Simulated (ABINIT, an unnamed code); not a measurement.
Two runs on CdH2O2 (P-3m1).

It takes space group P-3m1 (No. 164, trigonal). The conventional cell has a = 3.516 Å, b = 3.516 Å, c = 4.643 Å, α = 90.00°, β = 90.00°, γ = 120.00°. Cd has 6 O at 2.32 Å nearest. Nearest to H lie 1 O at 0.97 Å. Nearest to O lie 1 H at 0.97 Å and 3 Cd at 2.32 Å. Farther neighbours and most contacts between anions are not listed.

```xyz
5
Lattice="3.5155 0.0000 0.0000 -1.7578 3.0445 0.0000 0.0000 0.0000 4.6430" Properties=species:S:1:pos:R:3 pbc="T T T"
Cd    0.0000    0.0000    0.0000
H     1.7578    1.0148    2.5581
H     0.0000    2.0297    2.0849
O     1.7578    1.0148    3.5257
O     0.0000    2.0297    1.1172
```

The cell and positions are those that the Materials Project relaxed with its own functionals (PBE, PBE+U or r2SCAN), kept fixed.

The first (ABINIT, G0W0 on PBEsol, norm-conserving files, 3×3×2 mesh, 49 bands, screening to 114.3 eV, Godby-Needs plasmon pole) moved the gap on the mesh from 1.70 eV to 3.37 eV.

Question: What gap does the second give (unnamed code, G0W0 on PBEsol, PAW, 3×3×2 mesh, 49 bands, screening to 114.29 eV, contour deformation)?

3.25 eV, that is −0.12 eV from the first. The starting gaps already differ by −0.04 eV, and the corrections by −0.08 eV.

In the G0W0 run levels were corrected at 2 k points alone, so a gap called «on the mesh» is the least over those, and an edge elsewhere would be missed.

The 3×3×2 mesh is coarse for this cell (its supercell is 9 Å along the shortest edge). The RPA ε∞ on it, from the PBEsol start, is 2.87 and 4.76; such meshes misread the long-range screening, most where the gap is narrow.

Wall times in the study that this comes from, which may hold more runs than are used here (PBEsol, CdH2O2, 5 atoms), on shared hosts:

| program | run | k-mesh | cutoff | bands | empty bands | screening cutoff | frequencies | hardware | wall time |
| --- | --- | --- | --- | --- | --- | --- | --- | --- | --- |
| unnamed code | G0W0 | 3×3×2 | 420 eV | – | 32 | 114.3 eV | contour deformation | 4 threads of AMD EPYC 9R45 (Zen 5) | 0.53 s |

Each time is that of one step. Some steps read the files of earlier runs, which need not all be listed here.

[Paths, hosts, dates, memory and timing lines, banners, echoed tables and standing remarks are left out of the program output.]

[Logs are printed without paths, hosts, clocks, repeated set-up lines and the standing remarks that a program may print on its own settings, such as how far it seeks lower states.]

[Runs of the session that timed out or met a known fault of the program may be left out.]

[Hosts, paths, dates, database ids (printed as entryN), source tags and the programs' standing remarks are cut or masked in the printed files.]

[G0W0 gaps are taken among the corrected bands and points alone; a level outside them can change the order at an edge.]

[Where the unnamed code stands beside ABINIT at settings called matched, ABINIT's density can come from a denser mesh and the files from another edition; pairs whose starting gaps differed by over 0.03 eV were left out, so agreement reads better than it is.]
